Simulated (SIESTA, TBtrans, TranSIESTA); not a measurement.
# Transport through point contact of two Ag(111) tips, apexes (Ag and Ag) 2.93 Å apart as built, 3 x 3 cell (relaxed at zero bias, lead layers held), part 2 of 4

The experiment to be met: in break junctions of the monovalent metals, Ag among them, the last plateau before tunnelling lies close to 1 G0 and is taken as a one-atom contact (Quantum properties of atomic-sized conductors (review, 2002), arXiv cond-mat/0208239). A study of how the conductance of point contact of two Ag(111) tips, apexes (Ag and Ag) 2.93 Å apart as built, 3 x 3 cell (relaxed at zero bias, lead layers held) changes with the level of theory. The current runs along the third cell vector; the first and last atoms are layers of the leads.

SIESTA 5.4.2, TBtrans 5.4.2 and TranSIESTA 5.4.2; PBE, numerical atomic orbitals (SZP), PseudoDojo norm-conserving files converted to PSML; other levels are named step by step (the session's first sound run).

So far. Step 2 (Relaxing the channel): The path lists 10 of the run's 16 geometries, picked evenly, with step numbers rebuilt afterwards that can be off by one. From the first geometry to the last the energy changes by -0.626 eV. Step 3 (Bulk run of the lead): SIESTA lists orbital radii in bohr. The longest on the lead's atoms, 6.90 bohr, is 3.65 Å, so two such orbitals overlap up to 7.30 Å; the nearest atoms of layers two apart are 9.73 Å apart.

**4. Self-consistent junction, 0 V, case PBE, SZP, periodic**

This step: PBE, numerical atomic orbitals (SZP), PseudoDojo norm-conserving files converted to PSML; periodic run of the junction (SIESTA 5.4.2).

System of this step: point contact of two Ag(111) tips, apexes (Ag and Ag) 2.93 Å apart as built, 3 x 3 cell as built, then relaxed. The cell holds 71 atoms: 71 Ag. Its edges and angles: a = 8.803 Å, b = 8.803 Å, c = 26.650 Å, α = 90.0°, β = 90.0°, γ = 60.0°. Regions: left electrode layer, 27 atoms (27 Ag); scattering region, 17 atoms (17 Ag); right electrode layer, 27 atoms (27 Ag). The structure's axis is c.

The junction runs as a periodic cell, and its Hamiltonian is saved for the transmission.

DEV.fdf reads:

```
SystemLabel DEV
NumberOfAtoms 71
NumberOfSpecies 1
%block ChemicalSpeciesLabel
  1 47 Ag
%endblock ChemicalSpeciesLabel
LatticeConstant 1.0 Ang
%block LatticeVectors
  8.803479 0.000000 0.000000
  4.401740 7.624037 0.000000
  0.000000 0.000000 26.650436
%endblock LatticeVectors
AtomicCoordinatesFormat Ang
%block AtomicCoordinatesAndAtomicSpecies
  0.000000 0.000000 1.198002 1
  1.467247 2.541346 1.198002 1
  2.934493 5.082691 1.198002 1
  2.934493 0.000000 1.198002 1
  4.401740 2.541346 1.198002 1
  5.868986 5.082691 1.198002 1
  5.868986 0.000000 1.198002 1
  7.336233 2.541346 1.198002 1
  8.803479 5.082691 1.198002 1
  1.467247 0.847115 3.594005 1
  2.934493 3.388461 3.594005 1
  4.401740 5.929806 3.594005 1
  4.401740 0.847115 3.594005 1
  5.868986 3.388461 3.594005 1
  7.336233 5.929806 3.594005 1
  7.336233 0.847115 3.594005 1
  8.803479 3.388461 3.594005 1
  10.270726 5.929806 3.594005 1
  2.934493 1.694230 5.990009 1
  4.401740 4.235576 5.990009 1
  5.868986 6.776922 5.990009 1
  5.868986 1.694230 5.990009 1
  7.336233 4.235576 5.990009 1
  8.803479 6.776922 5.990009 1
  8.803479 1.694230 5.990009 1
  10.270726 4.235576 5.990009 1
  11.737973 6.776922 5.990009 1
  4.468907 2.580124 8.204099 1
  7.268865 2.580839 8.204599 1
  5.869507 5.004601 8.204599 1
  5.869052 3.388498 10.486435 1
  5.866764 3.387178 13.755552 1
  4.467588 2.579364 16.045371 1
  7.261812 2.579331 16.045026 1
  5.864672 4.999250 16.045025 1
  2.934493 1.694230 18.264423 1
  4.401740 4.235576 18.264423 1
  5.868986 6.776922 18.264423 1
  5.868986 1.694230 18.264423 1
  7.336233 4.235576 18.264423 1
  8.803479 6.776922 18.264423 1
  8.803479 1.694230 18.264423 1
  10.270726 4.235576 18.264423 1
  11.737973 6.776922 18.264423 1
  0.000000 0.000000 20.660427 1
  1.467247 2.541346 20.660427 1
  2.934493 5.082691 20.660427 1
  2.934493 0.000000 20.660427 1
  4.401740 2.541346 20.660427 1
  5.868986 5.082691 20.660427 1
  5.868986 0.000000 20.660427 1
  7.336233 2.541346 20.660427 1
  8.803479 5.082691 20.660427 1
  1.467247 0.847115 23.056430 1
  2.934493 3.388461 23.056430 1
  4.401740 5.929806 23.056430 1
  4.401740 0.847115 23.056430 1
  5.868986 3.388461 23.056430 1
  7.336233 5.929806 23.056430 1
  7.336233 0.847115 23.056430 1
  8.803479 3.388461 23.056430 1
  10.270726 5.929806 23.056430 1
  2.934493 1.694230 25.452434 1
  4.401740 4.235576 25.452434 1
  5.868986 6.776922 25.452434 1
  5.868986 1.694230 25.452434 1
  7.336233 4.235576 25.452434 1
  8.803479 6.776922 25.452434 1
  8.803479 1.694230 25.452434 1
  10.270726 4.235576 25.452434 1
  11.737973 6.776922 25.452434 1
%endblock AtomicCoordinatesAndAtomicSpecies
XC.Functional GGA
XC.Authors PBE
PAO.BasisSize SZP
PAO.EnergyShift 0.01 Ry
PAO.SplitNorm 0.15
Mesh.Cutoff 300 Ry
ElectronicTemperature 300 K
Spin non-polarized
MaxSCFIterations 200
SCF.MustConverge true
SCF.DM.Tolerance 0.0001
SCF.H.Tolerance 0.001 eV
SCF.Mixer.Method Pulay
SCF.Mixer.Weight 0.05
SCF.Mixer.History 10
WriteMullikenPop 1
%block kgrid.MonkhorstPack
  4 0 0 0.0
  0 4 0 0.0
  0 0 2 0.0
%endblock kgrid.MonkhorstPack
%block TS.Elecs
  Left
  Right
%endblock TS.Elecs
%block TS.Elec.Left
  HS ELEC.TSHS
  chemical-potential Left
  semi-inf-direction -A3
  electrode-position 1
  bulk false
  Eta 0.0001 eV
  Out-of-core true
  tbt.Out-of-core false
%endblock TS.Elec.Left
%block TS.Elec.Right
  HS ELEC.TSHS
  chemical-potential Right
  semi-inf-direction +A3
  electrode-position end -1
  bulk false
  Eta 0.0001 eV
  Out-of-core true
  tbt.Out-of-core false
%endblock TS.Elec.Right
%block TS.ChemPots
  Left
  Right
%endblock TS.ChemPots
%block TS.ChemPot.Left
  mu V/2
  contour.eq
    begin
      C-Left
      T-Left
    end
%endblock TS.ChemPot.Left
%block TS.Contour.C-Left
  part circle
  from -110.0 eV + V/2 to -10 kT + V/2
  points 40
  method g-legendre
%endblock TS.Contour.C-Left
%block TS.Contour.T-Left
  part tail
  from prev to inf
  points 10
  method g-fermi
%endblock TS.Contour.T-Left
%block TS.ChemPot.Right
  mu -V/2
  contour.eq
    begin
      C-Right
      T-Right
    end
%endblock TS.ChemPot.Right
%block TS.Contour.C-Right
  part circle
  from -110.0 eV - V/2 to -10 kT - V/2
  points 40
  method g-legendre
%endblock TS.Contour.C-Right
%block TS.Contour.T-Right
  part tail
  from prev to inf
  points 10
  method g-fermi
%endblock TS.Contour.T-Right
TS.Elecs.Neglect.Principal true
TS.Contours.Eq.Pole 2.5 eV
%block TS.Contours.nEq
  neq
%endblock TS.Contours.nEq
%block TS.Contour.nEq.neq
  part line
  from -|V|/2 - 5 kT to |V|/2 + 5 kT
  delta 0.02 eV
  method mid-rule
%endblock TS.Contour.nEq.neq
SaveElectrostaticPotential true
DM.UseSaveDM true
SolutionMethod diagon
TS.HS.Save true
```

Launch:

```console
> OMP_NUM_THREADS=1 mpirun -n 8 siesta DEV.fdf > periodic.scf0.out
```

The log of the run:

```text
[set-up: chosen lines alone; mixer, timer, moment and ruler lines and repeats of a warning are left out throughout]
                           *  WELCOME TO SIESTA  *
reinit: Reading from file DEV.fdf
reinit: System Label: DEV
Semicore shell(s) with  8 electrons included in the valence for Ag
# WARNING: This information might be incomplete!
siesta: System type = bulk
initatomlists: Number of atoms, orbitals, and projectors:     71   923  1278
redata: Spin configuration                          = none
redata: Mesh Cutoff                                 =   300.0000 Ry
redata: Max. number of SCF Iter                     =      200
Total number of electrons:  1349.000000
siesta: k-grid: Number of k-points = 23
Attempting to read DM from file... Failed...
InitMesh: MESH = 80 x 80 x 288 = 1843200
InitMesh: Mesh cutoff (required, used) =   300.000   304.307 Ry
[...]
iscf     Eharris(eV)        E_KS(eV)     FreeEng(eV)     dDmax    Ef(eV) dHmax(eV)
   scf:    1  -298638.528803  -299144.083779  -299144.150180  0.672833 -0.490701 35.014703
   scf:    2  -298825.510995  -299169.639391  -299169.677848  0.160525 -1.114913 34.505182
   scf:    3  -299295.251711  -299287.932972  -299288.015546  0.102691 -1.063972 10.686245
   scf:    4  -299376.854869  -299337.618986  -299337.681377  0.074950 -1.686851 11.643920
   scf:    5  -299363.607014  -299351.901828  -299351.954003  0.023298 -1.852837  8.090570
   scf:    6  -299388.287401  -299379.959060  -299380.002968  0.116802 -2.594472  5.503769
   scf:    7  -299383.405878  -299381.980352  -299382.024233  0.004261 -2.567447  2.934116
   scf:    8  -299378.077372  -299382.033393  -299382.080590  0.012660 -2.541726  3.533387
   scf:    9  -299382.561282  -299383.289510  -299383.336489  0.011791 -2.541839  0.837761
   scf:   10  -299383.278026  -299383.283806  -299383.330764  0.000083 -2.542042  0.865817
   scf:   11  -299383.249592  -299383.289600  -299383.338227  0.016822 -2.556912  1.151281
   scf:   12  -299382.946152  -299383.326414  -299383.375127  0.010152 -2.531216  0.946386
   scf:   13  -299383.444692  -299383.417149  -299383.465986  0.005654 -2.539506  0.181707
   scf:   14  -299383.420361  -299383.419123  -299383.468042  0.000548 -2.544039  0.118865
   scf:   15  -299383.417951  -299383.420080  -299383.468952  0.001634 -2.548275  0.085465
   scf:   16  -299383.420845  -299383.420733  -299383.469578  0.000698 -2.547818  0.011241
   scf:   17  -299383.420735  -299383.420767  -299383.469630  0.000664 -2.550150  0.014542
   scf:   18  -299383.420912  -299383.420864  -299383.469690  0.000211 -2.550299  0.002950
   scf:   19  -299383.420863  -299383.420864  -299383.469693  0.000064 -2.550498  0.003486
   scf:   20  -299383.420876  -299383.420870  -299383.469695  0.000014 -2.550634  0.001721
   scf:   21  -299383.420902  -299383.420886  -299383.469697  0.000030 -2.550959  0.001016
   scf:   22  -299383.420894  -299383.420890  -299383.469697  0.000009 -2.551066  0.000760
SCF Convergence by DM+H criterion
max |DM_out - DM_in|         :     0.0000089051
max |H_out - H_in|      (eV) :     0.0007598019
SCF cycle converged after 22 iterations
[...]
siesta: E_KS(eV) =          -299383.4209
[...]
Max    0.342749    constrained
[...]
siesta: Final energy (eV):
siesta:  Band Struct. =  -43442.314277
siesta:       Kinetic =  102063.665331
siesta:       Hartree =  488343.281589
siesta:         Edftu =       0.000000
siesta:       Eso     =       0.000000
siesta:    Ext. field =       0.000000
siesta:         Exch. =  -42242.949702
siesta:         Corr. =   -2436.557693
siesta:     Bulk bias =       0.000000
siesta:   Exch.-corr. =  -44679.507395
siesta:  Ion-electron =-1084819.157152
siesta:       Ion-ion =  239708.296736
siesta:       Ekinion =       0.000000
siesta: D3 dispersion =       0.000000
siesta:         Total = -299383.420890
siesta:         Fermi =      -2.551066
[...]
WARNING: BASIS_ENTHALPY and BASIS_HARRIS_ENTHALPY files are deprecated. They will be removed in future releases.
[...]
dhscf: Vacuum level (max, mean) =    1.202237    0.992586 eV
[...]
Job completed
Job completed
```

Wall time 11 min (8 MPI ranks of Arm Neoverse N1, shared host); peak memory 2 GiB.

Numbers from this step:

```
free energy  : -299383.4697 eV
Fermi energy : -2.551 eV
orbitals     : 923
```

This run is periodic; the leads' self-energies come in only at the next step. The largest force on an atom between the electrode layers is 0.48 eV/Å; atoms there that the relaxation held count too.

**5. T(E) at 0 V, case PBE, SZP, periodic**

This step: PBE, numerical atomic orbitals (SZP), PseudoDojo norm-conserving files converted to PSML; Hamiltonian of the periodic cell between leads' self-energies (TBtrans 5.4.2).

With the Hamiltonian fixed, the transmission follows on an energy grid along the real axis; no further self-consistency is needed.

TBT.fdf reads:

```
TS.Voltage 0 eV
TBT.HS DEV.TSHS
%block TBT.k
  4 0 0 0.0
  0 4 0 0.0
  0 0 1 0.0
%endblock TBT.k
%block TBT.Contour.line
  from -1.02 eV to 1.02 eV
  delta 0.04 eV
  method mid-rule
%endblock TBT.Contour.line
TBT.T.Bulk true
TBT.DOS.Gf true
TBT.T.Eig 5
TBT.Elecs.Eta 0.0001 eV
%include DEV.fdf
```

Launch:

```console
> OMP_NUM_THREADS=1 mpirun -n 8 tbtrans TBT.fdf > periodic.tbt0.out
```

The log of the run:

```text
[set-up: chosen lines alone; mixer, timer, moment and ruler lines and repeats of a warning are left out throughout]
                           *  WELCOME TO TBtrans  *
reinit: Reading from file TBT.fdf
reinit: System Label: DEV
tbt: Number of transport k-points = 10
tbt: Electronic temperature (reference)             =  300.0000 K
tbt: No applied bias
tbt:           >> Electrodes <<
tbt: >> Left
tbt:   Chemical shift                               =    0.000000 eV
tbt:   Electronic temperature                       =  300.000000 K
tbt:   Electrode self-energy imaginary Eta          =  0.1000E-03 eV
tbt: >> Right
tbt:   Chemical shift                               =    0.000000 eV
tbt:   Electronic temperature                       =  300.000000 K
tbt:   Electrode self-energy imaginary Eta          =  0.1000E-03 eV
ts:              >> TBtrans contour <<
 Left principal cell is perfect!
 Right principal cell is perfect!
Region (17): [A]-device
  [ 28 -- 44 ]
  [ 1 -- 27 ]
  [ 28 -- 31 ]
  [ 45 -- 71 ]
  [ 32 -- 44 ]
Region (2): [TRI] device region
tbt: [memory] sum of electrode and sparse: 30.678 MB
tbt: Estimated file size of DEV.TBT.nc: 1.822 MB
[...]
Currents (ensure entire Fermi function window):
Left -> Right, V [V] / I [A]:  0.00000     V /  0.00000     A
Left -> Right, V [V] / P [W]:  0.00000     V /  0.00000     W
```

Wall time 8.3 min (8 MPI ranks); peak memory 0.81 GiB.

Numbers from this step:

```yaml
transmission_at_the_fermi_level: 0.8383
open_channels_of_the_lead: 7.685
conductance: 0.8428 G₀
```

One spin. Transmission against energy, zero at the Fermi level:

energy (eV), transmission and a bar from the least value:
```
   -1.000      0.387 
   -0.920      0.428 ##
   -0.880      0.448 ####
   -0.800      0.491 ######
   -0.720      0.534 #########
   -0.640      0.579 ###########
   -0.600      0.601 #############
   -0.520      0.654 ################
   -0.440      0.707 ###################
   -0.360      0.754 ######################
   -0.320      0.778 #######################
   -0.240      0.806 #########################
   -0.160      0.789 ########################
   -0.120      0.805 #########################
   -0.040      0.833 ##########################
    0.000      0.838 ###########################
    0.040      0.847 ###########################
    0.120      0.866 ############################
    0.160      0.874 #############################
    0.240      0.890 ##############################
    0.280      0.897 ##############################
    0.320      0.818 #########################
    0.360      0.682 #################
    0.440      0.649 ###############
    0.520      0.656 ################
    0.600      0.673 #################
    0.640      0.683 #################
    0.720      0.705 ###################
    0.800      0.731 ####################
    0.880      0.760 ######################
    0.920      0.775 #######################
    1.000      0.806 #########################
```

At the mean Fermi level; k in fractions of b1, b2. Transmission by k:

| k1 | k2 | weight | t |
| --- | --- | --- | --- |
| -0.25 | -5.91e-18 | 0.125 | 0.9495 |
| 0 | 0 | 0.0625 | 0.08795 |
| 0.5 | 1.18e-17 | 0.0625 | 0.8566 |
| -0.25 | 0.25 | 0.125 | 0.8431 |
| 0 | 0.25 | 0.125 | 0.9495 |
| 0.25 | 0.25 | 0.125 | 0.9494 |
| 0.5 | 0.25 | 0.125 | 0.8431 |
| -0.25 | 0.5 | 0.125 | 0.8431 |
| 0 | 0.5 | 0.0625 | 0.8566 |
| 0.5 | 0.5 | 0.0625 | 0.8566 |

One spin. The open channels of the lead by energy, zero at the Fermi level:

| energy (eV) | open channels of the lead |
| --- | --- |
| -1.000 | 5.69 |
| -0.920 | 5.69 |
| -0.800 | 5.69 |
| -0.720 | 5.69 |
| -0.600 | 5.69 |
| -0.520 | 6.06 |
| -0.440 | 6.81 |
| -0.320 | 7.56 |
| -0.240 | 7.56 |
| -0.160 | 7.68 |
| -0.040 | 7.69 |
| 0.000 | 7.69 |
| 0.040 | 7.69 |
| 0.160 | 7.69 |
| 0.240 | 7.69 |
| 0.320 | 7.31 |
| 0.440 | 7.31 |
| 0.520 | 7.31 |
| 0.600 | 7.31 |
| 0.720 | 7.31 |
| 0.800 | 7.31 |
| 0.920 | 7.31 |
| 1.000 | 7.31 |

Eigenchannel transmission against energy, zero at the Fermi level:

| energy (eV) | channel 1 | channel 2 | channel 3 |
| --- | --- | --- | --- |
| -1.000 | 0.386 | 1.7e-4 | 1.3e-4 |
| -0.920 | 0.427 | 2.1e-4 | 1.6e-4 |
| -0.880 | 0.448 | 2.3e-4 | 1.8e-4 |
| -0.800 | 0.490 | 2.8e-4 | 2.1e-4 |
| -0.720 | 0.534 | 3.6e-4 | 2.6e-4 |
| -0.640 | 0.578 | 4.5e-4 | 3.1e-4 |
| -0.600 | 0.600 | 5.0e-4 | 3.4e-4 |
| -0.520 | 0.653 | 6.3e-4 | 4.1e-4 |
| -0.440 | 0.706 | 7.2e-4 | 5.0e-4 |
| -0.360 | 0.753 | 8.4e-4 | 6.1e-4 |
| -0.320 | 0.776 | 9.0e-4 | 6.8e-4 |
| -0.240 | 0.804 | 0.00109 | 8.3e-4 |
| -0.160 | 0.786 | 0.00130 | 0.00102 |
| -0.120 | 0.802 | 0.00143 | 0.00113 |
| -0.040 | 0.830 | 0.00173 | 0.00139 |
| 0.000 | 0.835 | 0.00189 | 0.00154 |
| 0.040 | 0.844 | 0.00207 | 0.00170 |
| 0.120 | 0.861 | 0.00246 | 0.00209 |
| 0.160 | 0.869 | 0.00266 | 0.00231 |
| 0.240 | 0.884 | 0.00307 | 0.00283 |
| 0.320 | 0.812 | 0.00361 | 0.00231 |
| 0.360 | 0.676 | 0.00396 | 0.00241 |
| 0.440 | 0.641 | 0.00476 | 0.00290 |
| 0.520 | 0.647 | 0.00575 | 0.00346 |
| 0.600 | 0.662 | 0.00700 | 0.00406 |
| 0.640 | 0.671 | 0.00772 | 0.00439 |
| 0.720 | 0.691 | 0.00937 | 0.00510 |
| 0.800 | 0.714 | 0.0113 | 0.00587 |
| 0.880 | 0.740 | 0.0136 | 0.00668 |
| 0.920 | 0.753 | 0.0149 | 0.00708 |
| 1.000 | 0.781 | 0.0177 | 0.00781 |

The conductance is 0.843 G0. At the Fermi level one eigenchannel carries it, with T = 0.83 (means over the transverse mesh). By hand: With G0 = 2e²/h = 77.48 µS, G = 0.843 × 77.48 µS = 65.3 µS, a resistance of 15.3 kΩ a cell.

**6. The junction at zero bias, case basis SZ**

This step: PBE, numerical atomic orbitals (SZ), PseudoDojo norm-conserving files converted to PSML; periodic run of the junction (SIESTA 5.4.2).

Changed here: basis SZ. A smaller basis is cheaper as a rule and a larger one more complete; the conductance shows what that is worth. The electrode was run again at this level first.

Edit DEV.fdf of step 4 so:

```diff
@@ -88,3 +88,3 @@
 XC.Authors PBE
-PAO.BasisSize SZP
+PAO.BasisSize SZ
 PAO.EnergyShift 0.01 Ry
```

Launch:

```console
> OMP_NUM_THREADS=1 mpirun -n 8 siesta DEV.fdf > sz.scf0.out
```

The log of the run:

```text
[...]
initatomlists: Number of atoms, orbitals, and projectors:     71   710  1278
siesta: k-grid: Number of k-points = 23
Attempting to read DM from file... Failed...
InitMesh: MESH = 80 x 80 x 288 = 1843200
[...]
iscf     Eharris(eV)        E_KS(eV)     FreeEng(eV)     dDmax    Ef(eV) dHmax(eV)
[...]
scf:   13  -299173.617211  -299173.617262  -299173.639516  0.000858  0.552785  0.015433
   scf:   14  -299173.617293  -299173.617296  -299173.639553  0.000367  0.552977  0.003999
   scf:   15  -299173.617299  -299173.617299  -299173.639554  0.000119  0.553127  0.003236
   scf:   16  -299173.617296  -299173.617298  -299173.639555  0.000062  0.553162  0.000574
[...]
SCF Convergence by DM+H criterion
max |DM_out - DM_in|         :     0.0000622138
max |H_out - H_in|      (eV) :     0.0005744255
SCF cycle converged after 16 iterations
siesta:         Total = -299173.617298
siesta:         Fermi =       0.553162
dhscf: Vacuum level (max, mean) =    1.314740    1.229022 eV
Job completed
```

Elapsed: 4.4 min, on 8 MPI ranks; peak memory 1.6 GiB.

**7. Transmission at zero bias, case basis SZ**

This step: PBE, numerical atomic orbitals (SZ), PseudoDojo norm-conserving files converted to PSML; Hamiltonian of the periodic cell between leads' self-energies (TBtrans 5.4.2).

TBT.fdf is that of step 5.

Launch:

```console
> OMP_NUM_THREADS=1 mpirun -n 8 tbtrans TBT.fdf > sz.tbt0.out
```

The log of the run:

```text
[set-up: chosen lines alone; mixer, timer, moment and ruler lines and repeats of a warning are left out throughout]
                           *  WELCOME TO TBtrans  *
reinit: Reading from file TBT.fdf
reinit: System Label: DEV
tbt: Number of transport k-points = 10
tbt: Electronic temperature (reference)             =  300.0000 K
tbt: No applied bias
tbt:           >> Electrodes <<
tbt: >> Left
tbt:   Chemical shift                               =    0.000000 eV
tbt:   Electronic temperature                       =  300.000000 K
[...]
tbt:   Electronic temperature                       =  300.000000 K
tbt:   Electrode self-energy imaginary Eta          =  0.1000E-03 eV
ts:              >> TBtrans contour <<
 Left principal cell is perfect!
 Right principal cell is perfect!
Region (17): [A]-device
  [ 28 -- 44 ]
  [ 1 -- 27 ]
  [ 28 -- 31 ]
  [ 45 -- 71 ]
  [ 32 -- 44 ]
Region (2): [TRI] device region
tbt: [memory] sum of electrode and sparse: 15.114 MB
tbt: Estimated file size of DEV.TBT.nc: 1.406 MB
[...]
Currents (ensure entire Fermi function window):
Left -> Right, V [V] / I [A]:  0.00000     V /  0.00000     A
Left -> Right, V [V] / P [W]:  0.00000     V /  0.00000     W
```

Run time: 4 min. Hardware: 8 MPI ranks; peak memory 0.56 GiB.

One spin. The transmission by energy, zero at the Fermi level:

energy (eV), transmission and a bar from the least value:
```
   -1.000      0.658 
   -0.920      0.673 ###
   -0.800      0.694 ######
   -0.720      0.706 ########
   -0.600      0.723 ###########
   -0.520      0.732 ############
   -0.440      0.743 ##############
   -0.320      0.756 ################
   -0.240      0.763 #################
   -0.160      0.770 ###################
   -0.040      0.779 ####################
    0.000      0.782 ####################
    0.040      0.784 #####################
    0.160      0.791 ######################
    0.240      0.796 #######################
    0.320      0.800 #######################
    0.440      0.806 ########################
    0.520      0.810 #########################
    0.600      0.814 ##########################
    0.720      0.821 ###########################
    0.800      0.826 ############################
    0.920      0.833 #############################
    1.000      0.840 ##############################
```

The conductance is 0.782 G0, 7.3 % under that of the case PBE, SZP, periodic. At the Fermi level one eigenchannel carries it, with T = 0.78 (means over the transverse mesh).

(Part 2 of 4 ends here.)

[Logs are printed without paths, hosts, clocks, repeated set-up lines and the standing remarks that a program may print on its own settings, such as how far it seeks lower states.]

[Hosts, paths, dates, database ids (printed as entryN), source tags and the programs' standing remarks are cut or masked in the printed files.]

[The hand estimate by Mott's formula is printed only where it lies within 25 % of the full integral.]
